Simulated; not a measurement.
# Optical spectrum of WS2, level by level

Aim: to see which settings the spectrum of WS2 depends on, and what each costs.

Main program and level: unnamed code; DFT, PBE, plane-wave PAW, default files, scalar-relativistic, independent-particle optical response without local fields.

This is a report of a sequence of runs, with most program output left out.

## 1. Starting point

The cell holds 3 atoms: 1 W and 2 S. Cell: a = 3.180 Å, b = 3.180 Å, c = 30.050 Å, α = 90.0°, β = 90.0°, γ = 120.0°. It derives from WS2. One layer cut from layered WS2. Vacuum lies along c. The height across the vacuum is the one that the program set for its solve, not the one typed.

## 2. Relaxation

The structure was built or cut out here, so it is relaxed before any spectrum is computed.

This step: DFT, PBE, plane-wave PAW, default files, scalar-relativistic, relaxation.

input.yaml reads:

```yaml
crystal:
  lattice:
    - [3.18, 0.0, 0.0]
    - [-1.59, 2.75396078, 0.0]
    - [0.0, 0.0, 19.125]
  atoms:
    - { symbol: W, position: [0.0, 0.0, 0.5] }
    - { symbol: S, position: [0.33333333, 0.66666667, 0.41830065] }
    - { symbol: S, position: [0.33333333, 0.66666667, 0.58169935] }
  periodic: [true, true, false]
kpoints:
  mp_grid: { grid: [10, 10, 1] }
scf:
  occupations: { method: fermi_dirac, width: 0.05 }
hamiltonian:
  xc: pbe
  pseudopotentials: { kind: paw }
output:
  forces: true
  stress: true
relax:
  f_tol: 0.02
  max_steps: 50
  cell: {}
```

Run with:

```bash
$ dft run input.yaml --threads 4 --pin off --max-ram 8192MiB --backend cpu --events-out ev --progress --plain --runs-dir out
```

Elapsed: 6.5 s, on 4 threads of Arm Neoverse V2, shared host; peak memory 0.49 GiB.

With the open boundary the program solves in a cell lengthened to 30.1 Å along the normal; volumes below are of that cell.

Relaxation path:

```
step  energy less that of the first step (eV)  largest force component (eV/Å)  volume (Å³)
   1                                   0.0000                          0.2233       263.17
   2                                  -0.0024                          0.1015       264.03
   3                                  -0.0030                          0.0029       264.62
   4                                  -0.0030                          0.0000       264.39
  5*                                  -0.0030                          0.0000       264.39
```

Relaxation steps marked * repeat the geometry before them on a plane-wave basis chosen anew for their cell, so energy and pressure can jump there.

The run keeps the 12 symmetry operations that it works with, so distortions that break them were not tested.

```
cell as run  before  after  change
      a (Å)   3.180  3.187  +0.2 %
      b (Å)   3.180  3.187  +0.2 %
```

The relaxed structure:

```
W S
1.0
     3.18739    0.00000    0.00000
    -1.59369    2.76036    0.00000
     0.00000    0.00000   30.05000
W S
1 2
Direct
  0.00000 0.00000 0.31822
  0.33333 0.66667 0.26593
  0.33333 0.66667 0.37050
```

The relaxation ends with a largest force component of 3.2e-5 eV/Å.

## 3. Spectrum

With the density converged, the vertical transitions are summed over the zone.

This step: DFT, PBE, plane-wave PAW, default files, scalar-relativistic, independent-particle optical response without local fields.

input.yaml reads:

```yaml
crystal:
  lattice:
    - [3.1873855034, 0.0, 0.0]
    - [-1.5936927517, 2.7603568176, 0.0]
    - [0.0, 0.0, 18.14]
  atoms:
    - { symbol: W, position: [0.0, 0.0, 0.5] }
    - { symbol: S, position: [0.3333333333, 0.6666666667, 0.4133872889] }
    - { symbol: S, position: [0.3333333333, 0.6666666667, 0.5866127111] }
kpoints:
  mp_grid: { grid: [10, 10, 1] }
scf:
  occupations: { method: fixed }
hamiltonian:
  xc: pbe
  pseudopotentials: { kind: paw }
output:
  optics:
    e_range: [0, 20]
    de: 0.05
    sigma: 0.1
    nscf_kmesh: { grid: [18, 18, 1] }
    bands: { spectra_wanted_up_to: 20 }
```

Elapsed: 28 s, on 4 threads; peak memory 1 GiB; 1.8 min of CPU time.

This step gave:

* static polarisability along x: 6.591 Å
* onset (0.5 % absorbance, or the direct gap if higher): 1.810 eV
* strongest absorbance peak: 3.046 eV
* peak absorbance: 25.13 %
* least direct gap on the mesh: 1.810 eV
* bands summed: 67
* spectra valid up to: 26.83 eV
* program's estimate of the k-sum error in Im epsilon: 0.08 %
* electrons in the f-sum: 21.86

The absorbance of the free sheet, E ∥ x or y has structure finer than the step of the table below, so its rows give means over 1 eV, whole bins alone (the curve runs from 0 to 20 eV). Peaks (eV: height): 3.0: 25.1, 4.2: 19.2, 5.7: 17.9, 6.6: 18.7, 7.3: 17.1, 10.2: 14.6, 11.2: 16.6.

Table of absorbance of the free sheet, E ∥ x or y by photon energy; means over each step:

photon energy (eV), absorbance of the free sheet, E ∥ x or y (%) and a bar:
```
        1        0.0 
        2        2.9 #####
        3       16.3 ##############################
        4       14.1 ##########################
        5       16.1 ##############################
        6       15.0 ############################
        7       15.6 #############################
        8        9.9 ##################
        9        9.7 ##################
       10       12.2 #######################
       11       13.4 #########################
       12       11.3 #####################
       13       10.3 ###################
       14        8.2 ###############
       15        6.6 ############
       16        6.0 ###########
       17        4.0 #######
       18        3.3 ######
       19        2.1 ####
```

## 4. Functional PBEsol

The cell stays as it is, so only the potential changes with the functional.

This step: DFT, PBEsol, plane-wave PAW, default files, scalar-relativistic, independent-particle optical response without local fields.

Edit input.yaml of step 3 so:

```diff
@@ -14,3 +14,3 @@
 hamiltonian:
-  xc: pbe
+  xc: pbesol
   pseudopotentials: { kind: paw }
```

It took 29 s on 4 threads; peak memory 1 GiB.

Numbers from this step:

| Property | Result |
| --- | --- |
| static polarisability along x | 6.666 Å |
| onset (0.5 % absorbance, or the direct gap if higher) | 1.799 eV |
| strongest absorbance peak | 3.055 eV |
| peak absorbance | 25.34 % |
| least direct gap on the mesh | 1.799 eV |
| spectra valid up to | 26.90 eV |
| electrons in the f-sum | 21.87 |

The absorbance of the free sheet has structure finer than the step of the table below, so its rows give means over 0.5 eV, whole bins alone (the curve runs from 0 to 20 eV). Peaks (eV: height): base run 3.05: 25.1, 4.15: 19.2, 5.70: 17.9, 6.60: 18.7, 7.35: 17.1, 10.25: 14.6, 11.25: 16.6; functional PBEsol 3.05: 25.3, 4.10: 19.2, 5.65: 17.8, 6.60: 18.8, 7.35: 17.6, 10.15: 15.1, 11.25: 17.5.

The runs together. Table of absorbance of the free sheet by photon energy; means over each step:

```
photon energy (eV)  base run (%)  functional PBEsol (%)
               1.0             0                      0
               1.5        0.0742                 0.0949
               2.0          3.66                   3.70
               2.5          7.11                   6.91
               3.0          20.6                   20.8
               3.5          12.5                   12.5
               4.0          14.6                   15.7
               4.5          16.8                   16.9
               5.0          16.2                   16.2
               5.5          15.7                   15.9
               6.0          14.8                   14.6
               6.5          15.7                   16.0
               7.0          14.5                   14.5
               7.5          12.2                   11.9
               8.0          9.63                   9.87
               8.5          11.5                   11.7
               9.0          8.79                   9.10
               9.5          10.6                   10.8
              10.0          12.7                   12.9
              10.5          11.7                   11.4
              11.0          13.7                   14.1
              11.5          12.9                   12.4
              12.0          11.4                   11.2
              12.5          10.9                   10.7
              13.0          10.9                   10.8
              13.5          8.41                   8.06
              14.0          8.89                   8.62
              14.5          6.95                   6.72
              15.0          6.84                   6.64
              15.5          5.88                   5.89
              16.0          6.59                   6.43
              16.5          4.62                   4.52
              17.0          3.84                   3.77
              17.5          3.82                   3.74
              18.0          3.35                   3.28
              18.5          2.59                   2.52
              19.0          2.06                   2.06
              19.5          1.66                   1.62
```

The static polarisability goes from 6.59 to 6.67 Å, the least direct gap goes from 1.81 to 1.80 eV, the onset goes from 1.81 to 1.80 eV and the strongest peak goes from 3.05 to 3.06 eV, at about the same cost.

## 5. Sum at the mesh points, 17×17×1

Without k·p interpolation the sum runs over the mesh points alone, as most programs do it; it is cheaper and noisier.

This step: DFT, PBE, plane-wave PAW, default files, scalar-relativistic, independent-particle optical response without local fields.

Edit input.yaml of step 4 so:

```diff
@@ -14,3 +14,3 @@
 hamiltonian:
-  xc: pbesol
+  xc: pbe
   pseudopotentials: { kind: paw }
@@ -21,3 +21,4 @@
     sigma: 0.1
-    nscf_kmesh: { grid: [18, 18, 1] }
+    nscf_kmesh: { grid: [17, 17, 1] }
+    kdotp_interpolation: "off"
     bands: { spectra_wanted_up_to: 20 }
```

Elapsed: 15 s, on 4 threads; peak memory 0.6 GiB; 56 s of CPU time.

This step gave:

```
static polarisability along x : 6.592 Å
least direct gap on the mesh  : 1.930 eV
spectra valid up to           : 26.92 eV
electrons in the f-sum        : 21.86
```

The sum runs over mesh points 0.13 Å⁻¹ apart with no interpolation, so peaks are partly noise of the mesh and static values carry its error.

The absorbance of the free sheet has structure finer than the step of the table below, so its rows give means over 0.5 eV, whole bins alone (the curve runs from 0 to 20 eV). Peaks (eV: height): base run 3.05: 25.1, 4.15: 19.2, 5.70: 17.9, 6.60: 18.7, 7.35: 17.1, 10.25: 14.6, 11.25: 16.6; sum at the mesh points, 17×17×1 3.05: 25.3, 4.25: 20.8, 4.65: 21.0, 5.70: 19.0, 6.10: 17.7, 6.60: 18.7, 11.20: 18.0.

The runs together. Absorbance of the free sheet against photon energy; means over each step:

```
photon energy (eV)  base run (%)  sum at the mesh points, 17×17×1 (%)
               1.0             0                                    0
               1.5        0.0742                               0.0172
               2.0          3.66                                 3.18
               2.5          7.11                                 7.18
               3.0          20.6                                 21.0
               3.5          12.5                                 12.2
               4.0          14.6                                 14.9
               4.5          16.8                                 16.8
               5.0          16.2                                 15.5
               5.5          15.7                                 16.2
               6.0          14.8                                 14.7
               6.5          15.7                                 15.3
               7.0          14.5                                 15.2
               7.5          12.2                                 11.4
               8.0          9.63                                 10.1
               8.5          11.5                                 11.4
               9.0          8.79                                 8.44
               9.5          10.6                                 11.0
              10.0          12.7                                 12.3
              10.5          11.7                                 11.9
              11.0          13.7                                 13.9
              11.5          12.9                                 12.6
              12.0          11.4                                 11.8
              12.5          10.9                                 10.4
              13.0          10.9                                 11.0
              13.5          8.41                                 8.56
              14.0          8.89                                 8.69
              14.5          6.95                                 7.15
              15.0          6.84                                 6.65
              15.5          5.88                                 5.88
              16.0          6.59                                 6.72
              16.5          4.62                                 4.34
              17.0          3.84                                 3.91
              17.5          3.82                                 3.98
              18.0          3.35                                 3.20
              18.5          2.59                                 2.57
              19.0          2.06                                 2.12
              19.5          1.66                                 1.70
```

The static polarisability stays at 6.59 Å and the least direct gap goes from 1.81 to 1.93 eV, in 52 % of the base run's time.

## 6. The ladder

Times are for 4 threads of Arm Neoverse V2, shared host. Results by setting:

```
no.                                                run  least direct gap on the mesh (eV)  static polarisability along x (Å)  time  memory (GiB)
  1                                           spectrum                              1.810                              6.591  28 s           1.0
  2                                  functional PBEsol                              1.799                              6.666  29 s           1.0
  3  sum at the mesh points, 17×17×1 (k not converged)                              1.930                              6.592  15 s          0.60
```

## 7. What came out

- static polarisability along x: 6.59 Å
- onset (0.5 % absorbance, or the direct gap if higher): 1.81 eV
- strongest absorbance peak: 3.05 eV
- peak absorbance: 25.1 %

The static polarisability moves most in “functional PBEsol” (+1 %). It changes by under 1 % in “sum at the mesh points, 17×17×1”. Lines 0.1 eV wide carry a tail of absorption under the direct gap, past the threshold already at 1.72 eV. Across the runs of step 6 the least direct gap on the mesh runs from 1.80 eV (functional PBEsol) to 1.93 eV (sum at the mesh points, 17×17×1 (k not converged)), while the wall time spans a factor of 2.0. Excitons and phonon-assisted transitions are missing, and so are local fields; PBE gaps are as a rule too small, which pulls the onset down and the polarisability up. In the base run ε includes the program's bounded estimate of what the bands above those summed add. Spin-orbit coupling is left out although heavy atoms are present. In the base run the cell is 18.1 Å high, and the in-plane polarisability is (ε − 1) times that height over 4π; a run in another cell uses its own height.

[Logs are printed without paths, hosts, clocks, repeated set-up lines and the standing remarks that a program may print on its own settings, such as how far it seeks lower states.]

[Hosts, paths, dates, database ids (printed as entryN), source tags and the programs' standing remarks are cut or masked in the printed files.]
